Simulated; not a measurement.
# MgI2 (layers cut from the bulk crystal): the gap up the ladder of methods

What gap does each level of theory give for MgI2 (layers cut from the bulk crystal), and in what time?

Calculated with an electronic-structure code; density functionals, hybrids and G0W0, plane waves, PAW.

## 1. Set-up

The cell holds 9 atoms: 6 I and 3 Mg. Its edges and angles: a = 4.128 Å, b = 4.128 Å, c = 57.300 Å, α = 90.0°, β = 90.0°, γ = 120.0°. It derives from MgI2. Regions: layer 1, 3 atoms (2 I and 1 Mg); layer 2, 3 atoms (2 I and 1 Mg); layer 3, 3 atoms (2 I and 1 Mg). Vacuum lies along c.

The structure was relaxed with PBE-D3(BJ). In the band run's own cell and settings the largest force is 0.10 eV/Å. The runs that relaxed it are not among those shown. Spin-orbit coupling is left out unless a step names it. The Coulomb interaction is cut off across the vacuum.

The logs state that the PAW files were generated under PBE.

## 2. PBE on the 6×6×1 mesh

Levels along a band path and on the mesh show where this functional puts the band edges.

This step: DFT, PBE, plane waves, PAW; PAW set soft_1.

The input, input.yaml:

```yaml
crystal:
  lattice:
    - [4.128293929, 0.0, 0.0]
    - [-2.0641469645, 3.5752074168, 0.0]
    - [0.0, 0.0, 57.3]
  atoms:
    - { symbol: I, position: [0.6666666667, 0.3333333333, 0.3513382712] }
    - { symbol: Mg, position: [0.0, 0.0, 0.3806744488] }
    - { symbol: I, position: [0.3333333333, 0.6666666667, 0.4099467153] }
    - { symbol: I, position: [0.6666666667, 0.3333333333, 0.470761918] }
    - { symbol: Mg, position: [0.0, 0.0, 0.5] }
    - { symbol: I, position: [0.3333333333, 0.6666666667, 0.529238082] }
    - { symbol: I, position: [0.6666666667, 0.3333333333, 0.5900532847] }
    - { symbol: Mg, position: [0.0, 0.0, 0.6193255512] }
    - { symbol: I, position: [0.3333333333, 0.6666666667, 0.6486617288] }
  periodic: [true, true, false]
kpoints:
  mp_grid: { grid: [6, 6, 1] }
  band_path:
    path:
      - [0, 0, 0]
      - [0.5, 0, 0]
      - [0.3333333333333, 0.3333333333333, 0]
      - [0, 0, 0]
    npoints: 10
hamiltonian:
  xc: pbe
  pseudopotentials: { kind: paw, paw: { folder: soft_1 } }
scf:
  occupations: { method: fermi_dirac, width: 0.02 }
  n_extra_bands: 7
output:
  eigenvalues: true
  forces: true
  stress: true
  write_density: true
  write_potential: true
  elf: true
  volumetric_format: npy
```

On the command line:

```sh
dft run input.yaml --threads 3 --pin off --max-ram 92160MiB --backend cuda --events-out ev --progress --plain --runs-dir out --devices 1 --max-vram 13GiB
```

Numbers of over 12 decimals in the logs are rounded to 6 here.

The program printed:

```text
scf.n_extra_bands = 7 over 66 filled bands (N_el = 132.0): the run solves 73 bands
GPUs: using 1 of 1 available (devices: 1).
Engine: dft, x86_64-unknown-linux-gnu
Pseudopotentials: kind: paw
Pseudopotential: I, paw, valence charge 17, recommended cutoff 420 eV (normal), soft_1/I.paw
Pseudopotential: Mg, paw, valence charge 10, recommended cutoff 420 eV (normal), soft_1/Mg.paw
Functional definition: PBE
  parameter kappa = 0.804
  parameter beta = 0.066725
  exchange = pbe_x(kappa = kappa, mu = beta*pi^2/3)
  correlation = pbe_c(beta = beta)
device memory: the entry about to start is reckoned to put 7.0 GiB on a device that reports 44.0 GiB free (of which the cap on the GPU budget leaves the run 13.0 GiB)
GPU FFT provider: cuFFT
GPU libraries: cuBLAS 13.8.2, cuFFT 12.4.0, cuSOLVER 12.3.4
Crystal: 9 atoms, lattice volume = 845.720 Å³
Basis set: ecut = 420 eV, 16331 PW (Γ), exchange–correlation on 60×60×768 points (8 copies of the dense FFT grid, shifted against one another)
Bands: 73, of which v1, the nominal top of the filled ones, is band 66 counted from 1 (65 counted from 0)
Symmetry: 12 space group operations
Space group: P-3m1 (ITA 164), of the structure as read, at distance tolerance 9.5e-5 Å
k-points: 7 of 36
Non-local potential: I, projectors of the file, l = 0: 2, l = 1: 2, l = 2: 2, l = 3: 1
Non-local potential: Mg, projectors of the file, l = 0: 3, l = 1: 2, l = 2: 1
PAW form: soft (Blöchl's): semilocal exchange-correlation on the pseudo side does not see the compensation charge
PAW one-centre angular grid: I, 590 points (default); XC on 64 Gauss nodes
PAW one-centre angular grid: Mg, 110 points (default); XC on 64 Gauss nodes
Initial density: superposition of atomic densities (neutral atoms: chi_scale 0, normalization atom)
Initial wavefunctions: pseudopotential atomic-orbital guess
GPU buffer pool allocated for 345600 grid points (all kernels)
GPU transforms: local potential and band sums: pruned to the plane-wave sphere, on 27×27×384
Functional: x = pbe(κ = 0.804, μ = 0.219515), c = pbe(β = 0.066725)
iter 1 solved again at ethr=1.25e-3 eV; its pass at ethr=3.10e-3 eV (dr2=1.65e0 eV) is discarded
SCF iter   1: F=—  HF=-50859.331985 eV  |F-HF|=—  |Δ(HF+E_count)|=         —  Δρ=9.95e-3  dr2=1.59e0  ethr=1.25e-3  ⟨swp⟩=2.0  Hψ=3842  notcnv=0
preconditioner: auto → Resta (q_TF=auto, 2.002 Å⁻¹)  ε∞=1.9  [insulator: Δε(μ)=3.916 eV  Ē_g=9.451 eV  σ=0.020 eV  W_gap=1.00  n_scr=138 (ndim 8)  ℏωp=8.8 eV  f_vac=0.639  D(μ)=0.00/eV (n_scr^D=0)  ε∞_Penn≈1.9  vacuum switching on, ρ_ref=6.5e-3 e/Å³]
SCF iter   2: F=—  HF=-50858.990582 eV  |F-HF|=—  |Δ(HF+E_count)|=   3.41e-1  Δρ=4.98e-3  dr2=2.72e-1  ethr=1.21e-3  ⟨swp⟩=3.6  Hψ=762  notcnv=0
SCF iter   3: F=—  HF=-50858.961739 eV  |F-HF|=—  |Δ(HF+E_count)|=   2.88e-2  Δρ=1.52e-3  dr2=3.54e-2  ethr=2.06e-4  ⟨swp⟩=4.6  Hψ=918  notcnv=0
SCF iter   4: F=—  HF=-50858.959124 eV  |F-HF|=—  |Δ(HF+E_count)|=   2.62e-3  Δρ=4.43e-4  dr2=1.88e-3  ethr=2.68e-5  ⟨swp⟩=4.6  Hψ=941  notcnv=0  defer=1
SCF iter   5: F=—  HF=-50858.959151 eV  |F-HF|=—  |Δ(HF+E_count)|=   2.77e-5  Δρ=1.14e-4  dr2=1.09e-4  ethr=1.43e-6  ⟨swp⟩=3.0  Hψ=886  notcnv=0  defer=1
SCF iter   6: F=—  HF=-50858.959195 eV  |F-HF|=—  |Δ(HF+E_count)|=   4.37e-5  Δρ=3.94e-5  dr2=6.38e-5  ethr=8.24e-8  ⟨swp⟩=2.9  Hψ=1059  notcnv=0  defer=1
SCF iter   7: F=—  HF=-50858.960004 eV  |F-HF|=—  |Δ(HF+E_count)|=   8.09e-4  Δρ=1.61e-5  dr2=5.59e-6  ethr=4.84e-8  ⟨swp⟩=2.9  Hψ=712  notcnv=0  defer=1
SCF iter   8: F=—  HF=-50858.960004 eV  |F-HF|=—  |Δ(HF+E_count)|=   2.72e-7  Δρ=3.64e-6  dr2=1.52e-7  ethr=4.23e-9  ⟨swp⟩=3.0  Hψ=807  notcnv=0  defer=1
SCF iter   9: F=-50858.960005 eV  HF=-50858.960004 eV  |F-HF|=8.32e-9  |Δ(HF+E_count)|=   1.62e-7  Δρ=1.32e-6  dr2=3.32e-8  ethr=7.58e-11  ⟨swp⟩=21.0  Hψ=5425  notcnv=0
SCF 1 converged in 9 iterations: F = -50858.960005 eV  dr2 = 3.32e-8
[...]
device memory: the entry about to start is reckoned to put 5.1 GiB on a device that reports 43.9 GiB free (of which the cap on the GPU budget leaves the run 13.0 GiB)
NSCF: frozen V_eff on 31 k-points
SCF converged after 9 iterations
Free energy (F): -50858.960005 eV
Harris-Foulkes:  -50858.960004 eV  (|F-HF|=8.32e-9)
Internal energy: -50858.960005 eV  (E = F + TS)
E sigma→0 (E₀):  -50858.960005 eV
Fermi energy:    -4.535264 eV
--- Per-component energies (eV) ---
  E_band       = -4849.851378
  E_kinetic    = 1168.623717
  E_local      = -834654.774188  (includes V_loc(G=0)·N_el)
  E_nonlocal   = 1280.758140
  E_hartree    = 415120.091645
  E_xc         = -728.256643
  E_vxc        = -770.598742  (∫ρ·V_xc dr)
  E_paw        = -29611.630452  (= ΣΔE_a)
  E_vpaw       = -2114.075982  (= ΣTr[D̂ρ^β])
  E_aug_tail   = -0.015416  (compensation charges beyond the density's cutoff)
  E_ewald      = 396566.243193
  E_smearing   = -0.000000  (= −TS)
  E_closure    = -0.000000  (closes the sum)
  Σ components = -50858.960005   (vs F -50858.960005, Δ=0.00e0)
--- Forces (eV/Å), atoms counted from 1 ---
  atom   1  I     -0.00000000    -0.00000000    -0.09955297
  atom   2  Mg    -0.00000000     0.00000000    -0.02662510
  atom   3  I      0.00000000     0.00000000    -0.00917164
  atom   4  I     -0.00000000    -0.00000000    -0.00475433
  atom   5  Mg     0.00000000     0.00000000     0.00000000
  atom   6  I     -0.00000000     0.00000000     0.00475433
  atom   7  I      0.00000000    -0.00000000     0.00917164
  atom   8  Mg     0.00000000    -0.00000000     0.02662510
  atom   9  I     -0.00000000     0.00000000     0.09955297
  max |Σ_I F_I| component: 2.76e-17 eV/Å
--- 2D stress c σ (N/m, compression-positive) ---
        3.013096       0.000000       0.000000
        0.000000       3.013096       0.000000
        0.000000       0.000000       0.000000
  P = ½ c Tr σ = 3.0131 N/m
--- Band table (eV; the first three rows and the last of 7) ---
  k-point 0: bands = [... 62 lower, -6.3511, -6.3511, -6.3258, -6.3258, -2.4256, -2.1173, -1.7203 (-1.7203°), -1.4351 (-1.4351°), ... 3 higher]
  k-point 1: bands = [... 62 lower, -6.5178, -6.4944, -6.4440, -6.3965, -1.6591 (-1.6591°), -1.5784 (-1.5784°), -1.4604 (-1.4604°), -0.8462 (-0.8462°), ... 3 higher]
  k-point 2: bands = [... 62 lower, -6.7963, -6.7903, -6.6987, -6.6285, -2.4001, -2.2435, -2.1373, -1.1020, ... 3 higher]
  k-point 6: bands = [... 62 lower, -7.1677, -7.1677, -6.9282, -6.9282, -2.2837, -1.9578, -1.5968, -0.3846, ... 3 higher]
  ° read free of the cell's end (the report's vacuum.weakly_bound_levels)
```

It took 11 s on 1 × NVIDIA H100 80GB HBM3 (shared by 6 runs) with 3 threads of AMD EPYC 7R13 (Zen 3), shared host; peak memory 1.3 GiB.

This step gave:

* filled bands: 66
* gap: 3.589 eV
* valence top at: Γ
* conduction bottom at: M
* least direct gap: 3.900 eV
* cell height: 57.30 Å
* thickness between outer atoms: 17.04 Å
* ionisation potential (top face): 6.326 eV
* electron affinity (top face): 2.737 eV

Over mesh and path the gap is 3.589 eV, from k = Γ to k = (0.500, 0.000, 0.000). The least direct gap found is 3.900 eV, at k = Γ.

## 3. PBE+SOC on the 6×6×1 mesh

This run has two-component orbitals with spin-orbit coupling.

This step: DFT, PBE with spin-orbit coupling, plane waves, PAW; PAW set soft_1.

Edit input.yaml of step 2 so:

```diff
@@ -19,14 +19,13 @@
   band_path:
-    path:
-      - [0, 0, 0]
-      - [0.5, 0, 0]
-      - [0.3333333333333, 0.3333333333333, 0]
-      - [0, 0, 0]
-    npoints: 10
+    path: [[0.0, 0.0, 0.0], [0.5, 0.0, 0.0], [0.3333333333, 0.3333333333, 0.0]]
+    npoints: 1
 hamiltonian:
   xc: pbe
-  pseudopotentials: { kind: paw, paw: { folder: soft_1 } }
+  pseudopotentials: { kind: paw_fr, paw: { folder: soft_1 } }
 scf:
-  occupations: { method: fermi_dirac, width: 0.02 }
-  n_extra_bands: 7
+  occupations: { method: fixed }
+  n_extra_bands: 14
+magnetization:
+  noncollinear: true
+  spin_orbit: true
 output:
@@ -35,5 +34 @@
   stress: true
-  write_density: true
-  write_potential: true
-  elf: true
-  volumetric_format: npy
```

The program printed:

```text
[...]
GPUs: using 1 of 1 available (devices: 1).
[...]
non-collinear run that drives no moment, with spin-orbit: no starting moment large enough to seed its density (crystal.atoms[].spin), no starting occupations that ask for one, no magnetisation constraint and no magnetic field, so the semilocal B_xc is pinned to zero
[...]
GPU FFT provider: cuFFT
GPU libraries: cuBLAS 13.8.2, cuFFT 12.4.0, cuSOLVER 12.3.4
Crystal: 9 atoms, lattice volume = 845.720 Å³
Basis set: ecut = 420 eV, 16331 PW (Γ), exchange–correlation on 60×60×768 points (8 copies of the dense FFT grid, shifted against one another)
Bands: 146, of which v1, the nominal top of the filled ones, is band 132 counted from 1 (131 counted from 0)
Symmetry: 12 space group operations + 12 with time reversal
[...]
k-points: 7 of 36
[...]
atom   7  I     -0.00000000    -0.00000000    -0.00242035
  atom   8  Mg     0.00000000    -0.00000000     0.02662789
  atom   9  I      0.00000000     0.00000000     0.11113693
  max |Σ_I F_I| component: 1.16e-17 eV/Å
--- 2D stress c σ (N/m, compression-positive) ---
        3.154050       0.000000       0.000000
        0.000000       3.154050       0.000000
        0.000000       0.000000       0.000000
  P = ½ c Tr σ = 3.1541 N/m
--- Band table (eV; the first three rows and the last of 7) ---
  k-point 0: bands = [... 128 lower, -5.9863, -5.9863, -5.9599, -5.9599, -2.4128, -2.4128, -2.1037, -2.1037, ... 10 higher]
  k-point 1: bands = [... 128 lower, -6.2447, -6.2447, -6.1051, -6.1051, -1.6485 (-1.6485°), -1.6485 (-1.6485°), -1.5687 (-1.5687°), -1.5687 (-1.5687°), ... 10 higher]
  k-point 2: bands = [... 128 lower, -6.4695, -6.4695, -6.3805, -6.3805, -2.3902, -2.3902, -2.2336, -2.2336, ... 10 higher]
  k-point 6: bands = [... 128 lower, -6.9812, -6.9812, -6.7910, -6.7910, -2.2806, -2.2806, -1.9561, -1.9561, ... 10 higher]
  ° read free of the cell's end (the report's vacuum.weakly_bound_levels)
[key lines of the parts left out:]
SCF converged after 9 iterations
Magnetization: |M| = 0.0000 μB,  M = (+0.0000, +0.0000, +0.0000) μB
Free energy (F): -50877.294019 eV
Fermi energy:    -5.959880 eV
```

Run time: 12 s. Hardware: 1 × NVIDIA H100 80GB HBM3 (shared by 6 runs) with 3 threads; peak memory 1.4 GiB; 18 s of CPU time.

Numbers from this step:

| Item | Value |
| --- | --- |
| gap | 3.234 eV |
| valence top at | Γ |
| conduction bottom at | M |
| least direct gap | 3.547 eV |
| cell height | 57.30 Å |
| thickness between outer atoms | 17.04 Å |
| ionisation potential (top face) | 5.960 eV |
| electron affinity (top face) | 2.726 eV |

Over mesh and listed points the gap is 3.234 eV, from k = Γ to k = (0.500, 0.000, 0.000). The least direct gap found is 3.547 eV, at k = Γ. PBE+SOC against PBE: 3.234 − 3.589 = −0.355 eV, with the same mesh, set of files (read in its fully relativistic form for the spin-orbit run) and cutoff, and both edges at the same k points. The spin-orbit run sees mesh and listed points alone, so its gap is an upper bound: the coupling can move an edge off these points, and the change over the zone, its sign included where it is small, is not known.

## 4. HSE06 on the 6×6×1 mesh

HSE06 mixes in a quarter of exact exchange at short range.

This step: DFT, HSE06, plane waves, PAW; PAW set soft_1.

Edit input.yaml of step 3 so:

```diff
@@ -22,13 +22,8 @@
 hamiltonian:
-  xc: pbe
-  pseudopotentials: { kind: paw_fr, paw: { folder: soft_1 } }
+  xc: hse06
+  pseudopotentials: { kind: paw, paw: { folder: soft_1 } }
 scf:
   occupations: { method: fixed }
-  n_extra_bands: 14
-magnetization:
-  noncollinear: true
-  spin_orbit: true
+  n_extra_bands: 7
 output:
   eigenvalues: true
-  forces: true
-  stress: true
```

The program printed:

```text
[...]
GPUs: using 1 of 1 available (devices: 1).
[...]
davidson cushion auto → on  (no smearing: the cushion is to keep the highest requested band from converging to the state above it; pin scf.eigensolver.cushion to override)
[...]
GPU FFT provider: cuFFT
GPU libraries: cuBLAS 13.8.2, cuFFT 12.4.0, cuSOLVER 12.3.4
Crystal: 9 atoms, lattice volume = 845.720 Å³
Basis set: ecut = 420 eV, 16331 PW (Γ)
[...]
k-point 0: bands = [... 62 lower, -7.0163, -7.0163, -6.9879, -6.9879, -2.0616, -1.7567, -1.3433, -1.1258, ... 3 higher]
  k-point 1: bands = [... 62 lower, -7.1937, -7.1733, -7.1160, -7.0642, -1.2774, -1.2000, -1.0767, -0.5327, ... 3 higher]
  k-point 2: bands = [... 62 lower, -7.4940, -7.4906, -7.3908, -7.3148, -2.0862, -1.9271, -1.8210, -0.8211, ... 3 higher]
  k-point 6: bands = [... 62 lower, -7.8979, -7.8979, -7.6426, -7.6426, -1.9790, -1.6237, -1.2233, -0.0483, ... 3 higher]
  the weakly bound empty levels are not read free of the cell's end (exact_exchange)
[key lines of the parts left out:]
Free energy (F): -50888.688082 eV
Fermi energy:    -6.987898 eV
```

Elapsed: 69 s, on 1 × NVIDIA H100 80GB HBM3 (shared by 6 runs) with 3 threads; peak memory 2.7 GiB; 1.9 min of CPU time.

This step gave:

```yaml
gap: 4.547 eV
valence_top_at: Γ
conduction_bottom_at: M
least_direct_gap: 4.926 eV
ionisation_potential_top_face: 6.988 eV
electron_affinity_top_face: 2.441 eV
exact_exchange_fraction: 0.25
```

Over mesh and listed points the gap is 4.547 eV, from k = Γ to k = (0.500, 0.000, 0.000). The least direct gap found is 4.926 eV, at k = Γ. HSE06 against PBE: 4.547 − 3.589 = +0.958 eV, with the same mesh, files and cutoff, and both edges at the same k points.

[end of part 1 of 2]

[Paths, hosts, dates, memory and timing lines, banners, echoed tables and standing remarks are left out of the program output.]

[Logs are printed without paths, hosts, clocks, repeated set-up lines and the standing remarks that a program may print on its own settings, such as how far it seeks lower states.]

[Runs of the session that timed out or met a known fault of the program may be left out.]

[Cells called generated may have been cut or substituted from an entry of the Crystallography Open Database or the Materials Project.]

[Hosts, paths, dates, database ids (printed as entryN), source tags and the programs' standing remarks are cut or masked in the printed files.]
